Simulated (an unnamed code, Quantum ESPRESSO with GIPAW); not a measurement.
# 13C and 35Cl NMR of CClF3, calculated, part 2 of 2

What would the 13C NMR spectrum of CClF3 look like, and which site gives which line?

Quantum ESPRESSO with GIPAW; PBEsol.

So far. Step 3 (Magnetic response): In this run the largest span is that of Cl (site symmetry m), with principal values 268.6, 269.0 and 964.8 ppm. On Cl the most shielded direction lies along its short bond to C: a field along the bond can't mix the bonding orbital with those across it, so the paramagnetic term is smallest there.

## Step 4: Electric field gradients

Level of this step: DFT, PBEsol, plane-wave PAW, default files, scalar-relativistic, field gradients (unnamed code).

35Cl has a quadrupole moment, which couples to the field gradient and broadens the lines. The gradient is a property of the ground-state density and needs no response; it is taken from a second code that counts the whole PAW charge. C_Q = eQV_zz/h, with Q = -0.08112 barn for 35Cl.

This step: DFT, PBEsol, plane-wave PAW, default files (PAW set soft_2), scalar-relativistic, field gradients (unnamed code), on the same atoms.

Contents of input.yaml:

```yaml
crystal:
  lattice:
    - [3.58600805, -4.77626321, 0.0]
    - [3.58600805, 4.77626321, 0.0]
    - [0.0, 0.0, 4.67918979]
  atoms:
    - { symbol: Cl, position: [0.1333039288, 0.8666960712, 0.5964326216] }
    - { symbol: Cl, position: [0.8666960712, 0.1333039288, 0.0964326216] }
    - { symbol: F, position: [0.5264930705, 0.7764835086, 0.6058177327] }
    - { symbol: F, position: [0.4735069295, 0.2235164914, 0.1058177327] }
    - { symbol: F, position: [0.2235164914, 0.4735069295, 0.6058177327] }
    - { symbol: F, position: [0.7764835086, 0.5264930705, 0.1058177327] }
    - { symbol: F, position: [0.3252678541, 0.6747321459, 0.2164320652] }
    - { symbol: F, position: [0.6747321459, 0.3252678541, 0.7164320652] }
    - { symbol: C, position: [0.3111018338, 0.6888981662, 0.5009998378] }
    - { symbol: C, position: [0.6888981662, 0.3111018338, 0.0009998378] }
kpoints:
  mp_grid: { grid: [3, 3, 4] }
scf:
  occupations: { method: fixed }
hamiltonian:
  xc: pbesol
  pseudopotentials: { kind: paw, frozen_core: stored }
output:
  forces: false
  stress: false
  efg: { quadrupole_moments_barn: { Cl: -0.08112 } }
  write_density: true
  write_potential: true
  elf: true
  volumetric_format: npy
```

Launch:

```bash
> dft run input.yaml --threads 4 --pin off --max-ram 8192MiB --backend cpu --events-out ev --progress --plain --runs-dir out
```

What it wrote:

```text
[... set-up, SCF cycles and energies left out ...]
--- PAW observables at the nuclei: V_zz in 10²¹ V/m², potentials from the cell's mean, atoms counted from 1 ---
  atom   1  Cl V_zz =   +38.013109   η = 0.0197   by run symmetry: allowed   C_q = -74.5617 MHz
  atom   2  Cl V_zz =   +38.013109   η = 0.0197   by run symmetry: allowed   C_q = -74.5617 MHz
  atom   3  F  V_zz =   +28.067104   η = 0.0025   by run symmetry: allowed
  atom   4  F  V_zz =   +28.067104   η = 0.0025   by run symmetry: allowed
  atom   5  F  V_zz =   +28.067104   η = 0.0025   by run symmetry: allowed
  atom   6  F  V_zz =   +28.067104   η = 0.0025   by run symmetry: allowed
  atom   7  F  V_zz =   +28.103017   η = 0.0033   by run symmetry: allowed
  atom   8  F  V_zz =   +28.103017   η = 0.0033   by run symmetry: allowed
  atom   9  C  V_zz =    -1.286427   η = 0.0042   by run symmetry: allowed
  atom  10  C  V_zz =    -1.286427   η = 0.0042   by run symmetry: allowed
--- Band table (eV; the first three rows and the last of 12) ---
  k-point 0: bands = ["-26.4142", "-26.3415", "-23.9842", "-23.9677", "-23.9657", "-23.9338", "-15.0032", "-14.9314", "-10.4704", "-10.1921", "-8.1364", "-8.0989", "-8.0445", "-7.9346", "-7.3084", "-6.8759", "-4.5062", "-4.4571", "-4.2584", "-4.1804", "-3.8838", "-3.5636", "-3.3540", "-3.2807", "-2.9943", "-2.9212", "-2.7722", "-2.5121", "-1.1563", "-1.0043", "-0.7498", "-0.7367", "5.8478", "6.1390", "7.1034", "8.3508", "8.5992", "8.9991", "9.5882", "10.3987", "10.9175", "11.3512"]
  k-point 1: bands = ["-26.3920", "-26.3399", "-23.9979", "-23.9668", "-23.9653", "-23.9616", "-14.9949", "-14.9449", "-10.4002", "-10.1892", "-8.0447", "-8.0383", "-7.9982", "-7.9692", "-7.2479", "-6.9497", "-4.5400", "-4.4946", "-4.3993", "-4.3273", "-3.6999", "-3.6805", "-3.4717", "-3.3293", "-2.9547", "-2.8223", "-2.7372", "-2.5764", "-1.1152", "-0.9668", "-0.8436", "-0.7901", "5.9447", "6.1548", "7.7145", "8.2837", "8.6281", "8.7525", "9.3985", "10.4622", "10.9900", "11.2857"]
  k-point 2: bands = ["-26.3539", "-26.3539", "-24.0007", "-24.0007", "-23.9654", "-23.9654", "-14.9724", "-14.9724", "-10.2612", "-10.2612", "-8.0243", "-8.0243", "-7.9080", "-7.9080", "-7.1023", "-7.1023", "-4.5313", "-4.5313", "-4.5040", "-4.5040", "-3.7275", "-3.7275", "-3.4695", "-3.4695", "-2.7583", "-2.7583", "-2.7167", "-2.7167", "-1.0020", "-1.0020", "-0.8794", "-0.8794", "6.0804", "6.0804", "8.3675", "8.3675", "8.6975", "8.6975", "9.5517", "9.5517", "11.0235", "11.0235"]
  k-point 11: bands = ["-26.3532", "-26.3532", "-24.0011", "-24.0011", "-23.9658", "-23.9658", "-14.9939", "-14.9939", "-10.1930", "-10.1930", "-8.0065", "-8.0065", "-7.9155", "-7.9155", "-7.0848", "-7.0848", "-4.5241", "-4.5241", "-4.4992", "-4.4992", "-3.6985", "-3.6985", "-3.4944", "-3.4944", "-2.9239", "-2.9239", "-2.7196", "-2.7196", "-0.9992", "-0.9992", "-0.9892", "-0.9892", "6.2658", "6.2658", "8.8172", "8.8172", "9.0387", "9.0387", "9.9750", "9.9750", "10.9745", "10.9745"]

[the lines on potentials at the nuclei are left out]
```

It took 2 s on 4 threads of Arm Neoverse V2, shared host; peak memory 0.43 GiB.

The coupling of 35Cl on Cl (spin 3/2, C_Q -74.56 MHz) is strong: ν_Q = 3C_Q/[2I(2I−1)] reaches 95 % of the Zeeman splitting at 9.4 T. Second-order theory fails there; such lines are recorded static at high field, or by NQR.

## Step 5: NMR parameters by site

Spectra are read against a reference compound, and shifts rise as shieldings fall. A slope other than one corrects for the functional's tendency to overstate or understate differences of shielding.

To turn shieldings into shifts, lines fitted to measured solids are used. 13C: δ = (162.2 − σ), zero at TMS, fitted to 6 measured values, from C, KHCO3, Li2CO3, MgCO3, Na2CO3 and SiC, with a scatter of 0.77 ppm r.m.s., on σ without the shape term; 35Cl: δ = (909.6 − σ) / 1.084, zero at aqueous Cl-, fitted to 5 measured values, from AlCl3, CuCl, KCl, LiCl and NaCl, with a scatter of 4.3 ppm r.m.s., with σ taken with the shape term of a sphere (7.0 ppm here). Kinds of site that fitted badly were split off after the misses were seen, so the scatter is that of the points kept.

Covalently bonded atoms count as neighbours within 1.18 times the sum of their radii. Otherwise a cation's neighbours lie within 1.2 times its shortest bond (1.3 for large cations, each anion's radius taken off where they differ), and an anion's are the cations that count it.

```
site  atom no.  atoms in cell  surroundings     bonds (Å)  δ_iso (ppm)  C_Q (MHz)   η_Q
  Cl         1              2    bound to C         1.756        370.8      -74.6  0.02
F(1)         3              4    bound to C         1.339            -          -     -
F(2)         7              2    bound to C         1.338            -          -     -
   C         9              2         CF3Cl  1.34 to 1.76        141.1          -     -
```

The 2 F sites spread over 1.8 ppm in shielding, from F(1) (least shielded) to F(2).

Simulated spectrum, 13C MAS at 10 kHz, 9.4 T (100.7 MHz), lines broadened by 0.8 ppm; rigid lattice, with dipolar and J couplings left out: a single narrow line at 141.1 ppm.

## Step 6: A bad input

One more run, with a slip of the kind that is easily made.

Contents of nmr.in:

```
&inputgipaw
  job = 'nmr'
  prefix = 'x'
  tmp_dir = './tmp/'
  restart_mode = 'from_scratch'
  verbosity = 'low'
  q_gipaw = 1.0d-05
  spline_ps = .true.
  conv_threshold = 1.0d-11
  use_nmr_macroscopic_shape = .false.
  pawproj(1) = .true.
  pawproj(2) = .true.
  pawproj(3) = .true.
/
```

Launch:

```bash
> mpirun -np 4 gipaw.x -in nmr.in > nmr.out
```

What it wrote:

```text
[banner, memory and clock lines left out]
[a note of our patched build left out]

     Parallelizing q-star over 1 images

     IMPORTANT: XC functional enforced from input :
     Exchange-correlation= PBESOL
                           (   1   4  10   8   0   0   0)
     Any further DFT definition will be discarded
     Please, verify this is what you really want

     Check: negative core charge=   -0.000005
[...]
alpha_pv=     51.5055 eV

     spline_ps is .false., expect some extrapolation errors

     q-space interpolation up to    66.00 Rydberg

     GIPAW job: nmr
     NMR macroscopic correction: no
[...]
Computing the magnetic susceptibility     isolve=0    ethr=  0.1000E-10
     Starting from scratch
     k-point #    1 of     8      pool #  1
[...]
End of magnetic susceptibility calculation

     f-sum rule (1st term):
           -57.1963         -0.0000          0.0000
            -0.0000        -57.1667          0.0000
             0.0000          0.0000        -57.1988

[...]
Cl      1    anisotropy:    676.66    eta:    0.0140
[...]
Atom  2  Cl  pos: (  0.600408 -0.586489  0.075549)  Total sigma:         455.24
[...]
Atom  3  F   pos: (  0.782318  0.199916  0.474622)  Total sigma:         149.17
[...]
F       3    anisotropy:    185.44    eta:    0.1298
[...]
Atom  4  F   pos: (  0.418499 -0.199916  0.082902)  Total sigma:         149.17
[...]
Atom  5  F   pos: (  0.418499  0.199916  0.474622)  Total sigma:         149.17
[...]
Atom  6  F   pos: (  0.782318 -0.199916  0.082902)  Total sigma:         149.17
[...]
Atom  7  F   pos: (  0.600408  0.279464  0.169562)  Total sigma:         160.66
[...]
F       7    anisotropy:    175.04    eta:    0.0597
[...]
Atom  8  F   pos: (  0.600408 -0.279464  0.561282)  Total sigma:         160.66
[...]
Atom  9  C   pos: (  0.600408  0.302121  0.392504)  Total sigma:          15.18
[...]
C       9    anisotropy:      7.81    eta:    0.2187
[...]
Atom 10  C   pos: (  0.600408 -0.302121  0.000783)  Total sigma:          15.18
[...]
```

The run ends without an error, but the fault (a field wave vector far too short) moves σ_iso of Cl by -45.5 ppm (both without the shape term); the f-sum rule is missed by 0.018 electrons. Its numbers are not to be used. The result is a difference divided by q, so numerical noise grows.

## Step 7: Outcome

```
13C shift                        : 141.1 ppm
35Cl shift                       : 370.8 ppm
35Cl size of C_Q                 : 74.56 MHz
19F shielding without shape term : 155.1, 156.9 ppm
```

13C has one site (CF3Cl), with isotropic shift 141.1 ppm. 35Cl has one site (bound to C), with isotropic shift 370.8 ppm and C_Q -74.56 MHz. No sound run at another cutoff or mesh is at hand, so convergence rests on the f-sum rule and on experience with these files. This build of gipaw.x prints that it is not audited and that its numbers are no references by themselves. It also reports spline_ps as false although the input sets it; why was not traced. The field gradients use PAW files made for PBE.

[Banner, clock, file and message-heading lines were taken out of the pw.x and gipaw.x logs.]

[Logs are printed without paths, hosts, clocks, repeated set-up lines and the standing remarks that a program may print on its own settings, such as how far it seeks lower states.]

[Hosts, paths, dates, database ids (printed as entryN), source tags and the programs' standing remarks are cut or masked in the printed files.]

[Where no reference line passes its bar on scatter, no shift is given, so a measured shift of this compound may stand uncompared.]

[This study's Quantum ESPRESSO runs used a patched development version (8.0dev).]
